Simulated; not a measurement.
**Angle-resolved view of the (210) face of CsCl-type YCu (slab Y6Cu5)**

Wanted: the bands by layer, the work function or ionisation potential, and valence spectra of the (210) face of CsCl-type YCu (slab Y6Cu5).

Program: an electronic-structure code. Level of theory: DFT, LDA, plane-wave PAW, default files, scalar-relativistic. Results are calculated unless marked as measured.

## Step 1: The structure

The cell holds 11 atoms: 6 Y and 5 Cu. Its edges and angles: a = 3.458 Å, b = 7.733 Å, c = 21.733 Å, α = 90.0°, β = 90.0°, γ = 90.0°. It derives from YCu. How the cell was made: not stoichiometric; both faces alike. Regions: L1, 1 atom (1 Y); L2, 1 atom (1 Cu); L3, 1 atom (1 Y); mid, 5 atoms (3 Cu and 2 Y); rest, 3 atoms (2 Y and 1 Cu). Vacuum lies along c.

## Step 2: Bands by layer

The main run: bands along the zone's path, each state's share in the top and middle regions, the DOS and the planar potential.

input.yaml

```yaml
crystal:
  lattice:
    - [3.45811539, 0.0, 0.0]
    - [0.0, 7.7325810861, 0.0]
    - [0.0, 0.0, 21.7325810861]
  atoms:
    - { symbol: "Y", position: [1.0, 0.1966691865, 0.6690448841] }
    - { symbol: Cu, position: [0.5, 0.9278231381, 0.6271640416] }
    - { symbol: "Y", position: [1.0, 0.6227192283, 0.6031740645] }
    - { symbol: Cu, position: [0.5, 0.3262247246, 0.5793575085] }
    - { symbol: "Y", position: [1.0, 0.01943911, 0.535580592] }
    - { symbol: Cu, position: [0.5, 0.71943911, 0.5] }
    - { symbol: "Y", position: [1.0, 0.41943911, 0.464419408] }
    - { symbol: Cu, position: [0.5, 0.1126534954, 0.4206424915] }
    - { symbol: "Y", position: [1.0, 0.8161589917, 0.3968259355] }
    - { symbol: Cu, position: [0.5, 0.5110550819, 0.3728359584] }
    - { symbol: "Y", position: [1.0, 0.2422090335, 0.3309551159] }
kpoints:
  mp_grid: { grid: [12, 6, 1] }
scf:
  occupations: { method: fermi_dirac, width: 0.05 }
  n_extra_bands: 16
hamiltonian:
  xc: lda
  pseudopotentials: { kind: paw }
output:
  forces: true
  write_potential: true
  volumetric_format: []
  dos:
    projected: true
    de: 0.05
    e_range: [-30, 12]
    method: { smearing: { sigma: 0.15, scheme: gaussian } }
  eigenstates:
    kpoints:
      - [0.5, 0.0, 0.0]
      - [0.45833333, 0.0, 0.0]
      - [0.41666667, 0.0, 0.0]
      - [0.375, 0.0, 0.0]
      - [0.33333333, 0.0, 0.0]
      - [0.29166667, 0.0, 0.0]
      # [... 28 more points ...]
      - [0.5, 0.16666667, 0.0]
      - [0.5, 0.08333333, 0.0]
    e_range: [-8.0, 4.0]
    unfold:
      supercell_matrix: [[1, 0, 0], [0, 1, 0], [0, 0, 1]]
      layers:
        axis: 3
        edges: [0.1469, 0.431586, 0.431686, 0.568312, 0.568412, 0.853099]
```

Command:

```console
dft run input.yaml --threads 8 --pin off --max-ram 20480MiB --backend cpu --events-out ev --progress --plain --runs-dir out
```

Numbers of over 12 decimals in the logs are rounded to 6 here.

What it wrote:

```text
scf.n_extra_bands = 16 over 81 filled bands (N_el = 161.0): the run solves 97 bands
Engine: dft, x86_64-unknown-linux-gnu
Pseudopotentials: kind: paw
Pseudopotential: Y, paw, valence charge 11, recommended cutoff 420 eV (normal), Y.paw
Pseudopotential: Cu, paw, valence charge 19, recommended cutoff 420 eV (normal), Cu.paw
Functional definition: SPW92
  exchange = slater_x
  correlation = pw_c
Crystal: 11 atoms, lattice volume = 581.133 Å³
Basis set: ecut = 420 eV, 11351 PW (Γ)
Bands: 97, of which v1, the nominal top of the filled ones, is band 81 counted from 1 (80 counted from 0)
Symmetry: 4 space group operations
Space group: P2/m (ITA 10), of the structure as read, at distance tolerance 8.3e-5 Å
k-points: 28 of 72
Non-local potential: Y, projectors of the file, l = 0: 3, l = 1: 2, l = 2: 2, l = 3: 1
Non-local potential: Cu, projectors of the file, l = 0: 3, l = 1: 2, l = 2: 3, l = 3: 1
PAW form: soft (Blöchl's): semilocal exchange-correlation on the pseudo side does not see the compensation charge
PAW frozen core: Y, regenerated for the run's functional, and the local potential with it (the file was generated under x = pbe(κ = 0.804, μ = 0.219515), c = pbe(β = 0.066725))
PAW frozen core: Cu, regenerated for the run's functional, and the local potential with it (the file was generated under x = pbe(κ = 0.804, μ = 0.219515), c = pbe(β = 0.066725))
PAW one-centre angular grid: Y, 590 points (default); XC on 64 Gauss nodes
PAW one-centre angular grid: Cu, 590 points (default); XC on 64 Gauss nodes
Initial density: superposition of atomic densities (neutral atoms: chi_scale 0, normalization atom), corrected by the library's trained network
Initial wavefunctions: pseudopotential atomic-orbital guess
Functional: x = slater, c = lda
SCF iter   1: F=—  HF=-55249.937868 eV  |F-HF|=—  |Δ(HF+E_count)|=         —  Δρ=8.19e-3  dr2=2.89e-1  ethr=1.77e-3  ⟨swp⟩=7.9  Hψ=10604  notcnv=0  defer=2
preconditioner: auto → LDOS  [metal: Δε(μ)=0.029 eV  Ē_g=10.747 eV  σ=0.050 eV  W_gap=0.15  n_scr=112 (ndim 8)  ℏωp=16.1 eV  f_vac=0.536  D(μ)=5.29/eV (n_scr^D=22)  β→1.0]
SCF iter   2: F=—  HF=-55250.189354 eV  |F-HF|=—  |Δ(HF+E_count)|=   2.51e-1  Δρ=2.08e-2  dr2=1.59e0  ethr=1.80e-4  ⟨swp⟩=3.0  Hψ=5938  notcnv=0  defer=54  recentre
SCF iter   3: F=—  HF=-55249.897437 eV  |F-HF|=—  |Δ(HF+E_count)|=   2.92e-1  Δρ=5.07e-3  dr2=8.22e-2  ethr=1.80e-4  ⟨swp⟩=2.9  Hψ=5429  notcnv=0  defer=54
SCF iter   4: F=—  HF=-55249.885486 eV  |F-HF|=—  |Δ(HF+E_count)|=   1.20e-2  Δρ=2.04e-3  dr2=1.76e-2  ethr=5.11e-5  ⟨swp⟩=2.0  Hψ=5629  notcnv=0  defer=53
SCF iter   5: F=—  HF=-55249.883119 eV  |F-HF|=—  |Δ(HF+E_count)|=   2.37e-3  Δρ=4.66e-4  dr2=1.12e-3  ethr=1.09e-5  ⟨swp⟩=2.0  Hψ=3452  notcnv=0  defer=53
SCF iter   6: F=—  HF=-55249.883143 eV  |F-HF|=—  |Δ(HF+E_count)|=   2.37e-5  Δρ=2.12e-4  dr2=2.56e-4  ethr=6.94e-7  ⟨swp⟩=2.0  Hψ=3467  notcnv=0  defer=53
SCF iter   7: F=—  HF=-55249.883152 eV  |F-HF|=—  |Δ(HF+E_count)|=   8.95e-6  Δρ=3.76e-5  dr2=9.42e-6  ethr=1.59e-7  ⟨swp⟩=2.0  Hψ=3657  notcnv=0  defer=53
SCF iter   8: F=—  HF=-55249.883353 eV  |F-HF|=—  |Δ(HF+E_count)|=   2.01e-4  Δρ=4.78e-5  dr2=9.34e-6  ethr=5.85e-9  ⟨swp⟩=3.0  Hψ=4941  notcnv=0  defer=53
SCF iter   9: F=—  HF=-55249.883353 eV  |F-HF|=—  |Δ(HF+E_count)|=   2.96e-7  Δρ=3.60e-5  dr2=5.16e-6  ethr=5.80e-9  ⟨swp⟩=2.0  Hψ=4768  notcnv=0  defer=53
SCF iter  10: F=—  HF=-55249.883352 eV  |F-HF|=—  |Δ(HF+E_count)|=   6.30e-7  Δρ=9.19e-6  dr2=3.75e-7  ethr=3.20e-9  ⟨swp⟩=2.0  Hψ=3293  notcnv=0  defer=53
SCF iter  11: F=-55249.883352 eV  HF=-55249.883352 eV  |F-HF|=1.14e-8  |Δ(HF+E_count)|=   4.30e-8  Δρ=1.91e-6  dr2=1.68e-8  ethr=6.21e-11  ⟨swp⟩=16.9  Hψ=18876  notcnv=0
SCF 1 converged in 11 iterations: F = -55249.883352 eV  dr2 = 1.68e-8
  greatest PAW one-centre occupation: 1.000 electrons in one spin orbital (limit 2), on the Cu atom at site 5 (counted from 0), in its partial waves of l = 0
NSCF: frozen V_eff on 36 k-points
WARN: The output density's exchange-correlation potential varies sharply where the density is thin. Do not read a vacuum level from v_tot or v_xc, or from such a field of the output density. On a cell that repeats whose density bears no net charge and no dipole along the vacuum's axis use v_es (v_loc + v_h of the components); under efield.dipole_correction with no amplitude use v_es + v_field, which holds any externa [...]
SCF converged after 11 iterations
Free energy (F): -55249.883352 eV
Harris-Foulkes:  -55249.883352 eV  (|F-HF|=1.14e-8)
Internal energy: -55249.832514 eV  (E = F + TS)
E sigma→0 (E₀):  -55249.857933 eV
Entropy (-TS):   -0.050838 eV (-4.622 meV/atom)
Fermi energy:    2.992463 eV
--- Per-component energies (eV) ---
  E_band       = -4284.477206
  E_kinetic    = 3335.875277
  E_local      = -157989.414321  (includes V_loc(G=0)·N_el)
  E_nonlocal   = 2275.125008
  E_hartree    = 76216.513466
  E_xc         = -1473.468504
  E_vxc        = -1766.018214  (∫ρ·V_xc dr)
  E_paw        = -24297.522181  (= ΣΔE_a)
  E_vpaw       = -2573.052782  (= ΣTr[D̂ρ^β])
  E_aug_tail   = 0.001023  (compensation charges beyond the density's cutoff)
  E_ewald      = 46678.831903
  E_core_change = 4.225815  (= ΣΔE_core)
  E_smearing   = -0.050838  (= −TS)
  E_closure    = -0.000000  (closes the sum)
  Σ components = -55249.883352   (vs F -55249.883352, Δ=0.00e0)
--- Forces (eV/Å), atoms counted from 1 ---
  atom   1  Y      0.00000000    -0.01859662     0.00170003
  atom   2  Cu     0.00000000     0.00111909    -0.01540167
  atom   3  Y      0.00000000     0.03346307    -0.00090084
  atom   4  Cu     0.00000000    -0.01160946    -0.00065201
  atom   5  Y      0.00000000    -0.01770610    -0.75034004
  atom   6  Cu     0.00000000     0.00000000     0.00000000
  atom   7  Y      0.00000000     0.01770610     0.75034004
  atom   8  Cu     0.00000000     0.01160946     0.00065201
  atom   9  Y      0.00000000    -0.03346307     0.00090084
  atom  10  Cu     0.00000000    -0.00111909     0.01540167
  atom  11  Y      0.00000000     0.01859662    -0.00170003
  max |Σ_I F_I| component: 2.71e-17 eV/Å
--- Band table (eV; the first three rows and the last of 28) ---
  k-point 0: bands = [... 77 lower, 1.9427, 2.6289, 3.1957, 3.2494, 3.3678, 3.3700, 3.4868, 3.6537, ... 12 higher]
  k-point 1: bands = [... 77 lower, 2.0769, 2.6571, 3.2001, 3.2572, 3.3355, 3.3436, 3.4007, 3.6319, ... 12 higher]
  k-point 2: bands = [... 77 lower, 2.5063, 2.6842, 3.0804, 3.2411, 3.2562, 3.3142, 3.3950, 3.4885, ... 12 higher]
  k-point 27: bands = [... 77 lower, 1.5652, 2.0244, 2.1374, 2.4735, 2.5310, 3.5356, 3.7664, 3.8207, ... 12 higher]
```

It took 23 s on 8 threads of Intel Xeon at 2.60GHz (Ice Lake), shared host; peak memory 3.2 GiB.

In the SCF lines HF is the Harris–Foulkes energy and dr2 the Hartree energy of the density residual, in eV; the loop may stop once dr2 is under the threshold and the program's other checks hold. Hψ counts applications of the Hamiltonian.

Numbers from this step:

```
free energy                                    : -55249.8834 eV
energy at zero smearing                        : -55249.8579 eV
smearing term TS                               : 0.05084 eV
Fermi energy                                   : 2.992 eV
symmetry operations                            : 4
zero of energy                                 : Fermi level
share of occupied states in no projected shell : 0.0101 of the occupied states in the window
DOS at the Fermi level                         : 6.662 states/eV/cell
work function, upper face                      : 3.281 eV
work function, lower face                      : 3.281 eV
```

A(k,E), total over k along the path and E. Zero: Fermi level.

Ten even steps from '0' (0.0 eV⁻¹) to '9' (28.4 eV⁻¹), each cell a mean:
```
2222212211112223222222112222222222222
2221111111111111111011321112222222222
0001112233222221111111112222222211100
1112223333333333222334332111111211111
1222211211122222222222112200000001111
1111221100000000111112222232111111111
2222211110000011011111111222111111222
0001011000111100000000000011221221100
0000000000000000000000000000012110000
2210000001010000000011100000001122222
3222111111111111111100000012332222223
6677887777788888888888877888666666666
8889999998877777777788999888888888888
2222211122332222222211111111222222222
0000000000000010011111000111000000000
0000000000000000100000011000000000000
0000000000000000001111000000000000000
0000000000000000000000000000000000000
0000000000000000000000000000000000000
0000000000000000000000000000000000000
0000000000000000000000000000000000000
0000000000000000000000000000000000000
```
Columns: k along the path (Å⁻¹) from 0 to 2.63 (not evenly spaced); rows upwards: E (eV) from -7.7 to 2.13.

A(k,E), top over k along the path and E. Zero: Fermi level.

Values in eV⁻¹, 12 rows by 16 columns, each cell a mean:
```
2.9 2.3 2.2 2.0 1.8 1.7 1.9 1.7 1.7 2.3 2.1 2.0 2.4 2.8 2.9 2.9
1.3 2.0 2.8 3.4 3.0 2.6 2.3 1.8 1.8 2.3 2.9 2.6 2.4 2.3 1.8 1.3
1.9 2.1 1.7 1.6 1.9 2.2 2.5 2.9 3.1 3.0 2.3 1.5 0.6 0.4 1.4 1.8
1.8 1.9 1.6 1.2 0.9 0.9 1.1 1.2 1.2 1.0 1.4 2.3 2.1 1.9 1.9 1.8
0.7 0.5 0.6 0.9 0.8 0.9 0.6 0.3 0.1 0.3 0.4 0.4 1.4 1.8 0.8 0.6
2.4 1.5 1.2 1.2 1.4 1.4 1.3 1.0 1.0 1.0 0.8 1.2 1.8 2.1 2.6 2.6
7.8 8.7 9.1 8.7 8.1 8.0 8.2 8.3 8.4 8.8 9.1 9.0 7.9 7.5 7.6 7.6
2.1 2.0 1.7 1.9 2.5 2.5 2.5 2.5 2.4 2.2 1.8 1.8 2.0 2.1 2.1 2.1
0.1 0.2 0.3 0.5 0.6 0.5 0.7 0.7 0.6 0.7 0.6 0.2 0.1 0.1 0.1 0.1
0.0 0.0 0.1 0.3 0.3 0.2 0.3 0.4 0.5 0.1 0.0 0.0 0.0 0.0 0.0 0.0
0.0 0.0 0.0 0.0 0.1 0.2 0.1 0.0 0.0 0.0 0.0 0.0 0.0 0.0 0.0 0.0
0.0 0.0 0.0 0.0 0.0 0.0 0.0 0.0 0.0 0.0 0.0 0.0 0.0 0.0 0.0 0.0
```
Columns: k along the path (Å⁻¹) from 0 to 2.63 (not evenly spaced); rows upwards: E (eV) from -7.7 to 2.13.

A(k,E), middle over k along the path and E. Zero: Fermi level.

Ten even steps from '0' (0.0 eV⁻¹) to '9' (8.9 eV⁻¹), each cell a mean:
```
1112211211112223322222222121111121111
2211111111111111111001211111112122222
0000000123222211111111011111222211000
1111112222222223333334321011011111111
0011111221111122211111112200000000000
1112232100000000111111221221000000111
2322210110000001011111111222100012222
0001011000111100000000000111321221100
0010000000000000000000000000023210000
3211000000000011001111100000012233333
3222112111111111111110001112432222223
6677898889999988899889989998766766666
7777777776655555556666667666666667777
2222211122322222211111111111222222222
0001000000000111011110000221000000000
0000000000000000100000121000000000000
0000001000000000012222100000000000000
0000000010000000110000000000000000000
0000000000111100000000000000000000000
0000000000000000000000000000000000000
0000000000000000000000000000000000000
0000000000000000000000000000000000000
```
Columns: k along the path (Å⁻¹) from 0 to 2.63 (not evenly spaced); rows upwards: E (eV) from -7.7 to 2.13.

Peaks of A(k,E) at the labelled points: for each region the eleven nearest the zero at most, each over 6 % of that point's highest, and the highest may be left out; weight and spread sum the levels within three half widths or 0.3 eV, so near peaks share levels. Peaks of the spectral function, the first 40 of 132 rows:

```
point  weight on  E (eV)  A (1/eV)  weight near the peak  rms spread of levels (eV)
    X      total   -1.38     6.777                     1                          0
    X      total   -0.84     13.04                     3                      0.117
    X      total    -0.6     8.386                     5                      0.187
    X      total   -0.48      9.45                     3                      0.084
    X      total    -0.4      9.14                     3                      0.084
    X      total   -0.06     7.683                     3                      0.101
    X      total     0.1     9.157                     3                      0.101
    X      total    0.16     8.809                     3                      0.101
    X      total    0.54     8.004                     2                      0.056
    X      total    0.64     8.001                     3                      0.159
    X      total    0.92     6.969                     2                      0.134
    X        top   -1.38       2.6                 0.388                          0
    X        top   -0.84     3.706                 0.878                      0.119
    X        top    -0.6     2.695                 1.552                      0.186
    X        top   -0.46     3.018                 0.996                      0.086
    X        top    -0.4     3.263                 0.996                      0.086
    X        top   -0.06     3.055                 1.301                      0.099
    X        top     0.1     4.063                 1.301                      0.099
    X        top    0.16     3.917                 1.301                      0.099
    X        top    0.54     2.379                 0.678                      0.055
    X        top    0.64     3.096                 1.033                      0.155
    X        top    0.92     2.481                 0.764                      0.134
    X     middle   -1.38     1.572                 0.224                          0
    X     middle   -0.84     5.622                 1.244                      0.113
    X     middle    -0.6     2.993                 1.894                      0.184
    X     middle   -0.48     3.472                 1.006                       0.08
    X     middle   -0.06     1.569                 0.397                      0.105
    X     middle     0.1     1.025                 0.397                      0.105
    X     middle    0.16      0.97                 0.397                      0.105
    X     middle    0.54     3.242                 0.642                       0.05
    X     middle    0.64     1.805                 0.933                      0.167
    X     middle    0.92     2.002                  0.47                       0.13
    X     middle    1.54     5.535                 1.051                      0.025
    Γ      total   -1.66       6.6                     1                          0
    Γ      total   -1.26     7.022                     2                      0.104
    Γ      total   -1.06     6.755                     2                      0.104
    Γ      total   -0.36     6.713                     1                          0
    Γ      total    0.24     12.01                     5                      0.102
    Γ      total    0.38     15.72                     6                      0.151
    Γ      total    0.48     9.953                     7                      0.179
```

The DOS has structure finer than the step of the table below, so its rows give means over 1 eV, whole bins alone (the curve runs from -25.3 to 1.93 eV). Peaks (eV: height): total -22.9: 43.8, -3.3: 75.0, 0.6: 16.9; Cu 3d -3.3: 69.7; Y 4d -3.5: 4.03, -0.3: 7.10, 0.6: 13.3; Y 5s -4.6: 1.05, -3.6: 0.973, -0.8: 1.93, 0.7: 1.01; Cu 4s -4.1: 2.51, -2.4: 1.73, -0.3: 0.508.

* holds the states left over by the projection beside any projected weight of its own, shared among the starred shells. Table of DOS by E, zero at the Fermi level; means over each step; 7 of 8 lines; values in states/eV/cell:

```
E (eV)  total    Cu 3d     Y 4d    Y 5s    Cu 4s   Y 5p*   Cu 4p*
   -24  0.195   3.1e-4   9.6e-4  4.5e-4  0.00160       0   4.8e-6
   -23   28.5   0.0507    0.164  0.0777    0.159       0   6.5e-4
   -22   7.27   0.0134   0.0399  0.0182   0.0135       0   1.4e-4
   -21      0        0        0       0        0       0        0
   -20      0        0        0       0        0       0        0
   -19      0        0        0       0        0       0        0
   -18      0        0        0       0        0       0        0
   -17      0        0        0       0        0       0        0
   -16      0        0        0       0        0       0        0
   -15      0        0        0       0        0       0        0
   -14      0        0        0       0        0       0        0
   -13      0        0        0       0        0       0        0
   -12      0        0        0       0        0       0        0
   -11      0        0        0       0        0       0        0
   -10      0        0        0       0        0       0        0
    -9      0        0        0       0        0       0        0
    -8      0        0        0       0        0       0        0
    -7      0        0        0  3.3e-5   2.5e-5       0        0
    -6  0.603  0.00263  0.00884   0.326    0.253  0.0109  0.00110
    -5   1.85   0.0855    0.145   0.780    0.780  0.0553  0.00516
    -4   14.2     9.44     2.19   0.831     1.60   0.145   0.0231
    -3   40.4     36.4     2.21   0.681    0.917   0.168   0.0495
    -2   4.40     1.56     1.42   0.582    0.731  0.0673   0.0342
    -1   7.14    0.558     4.27    1.50    0.303   0.291    0.216
     0   10.7    0.650     7.83   0.863    0.348   0.568    0.442
     1   12.7    0.472     9.93   0.683    0.238   0.746    0.581
```

(Continued in part 2 of 2.)

[Logs are printed without paths, hosts, clocks, repeated set-up lines and the standing remarks that a program may print on its own settings, such as how far it seeks lower states.]

[Hosts, paths, dates, database ids (printed as entryN), source tags and the programs' standing remarks are cut or masked in the printed files.]

[Maps of the electrostatic potential energy from the program leave out the sawtooth potential of an applied field or a dipole correction, so their vacuum need not be flat; work functions include it.]
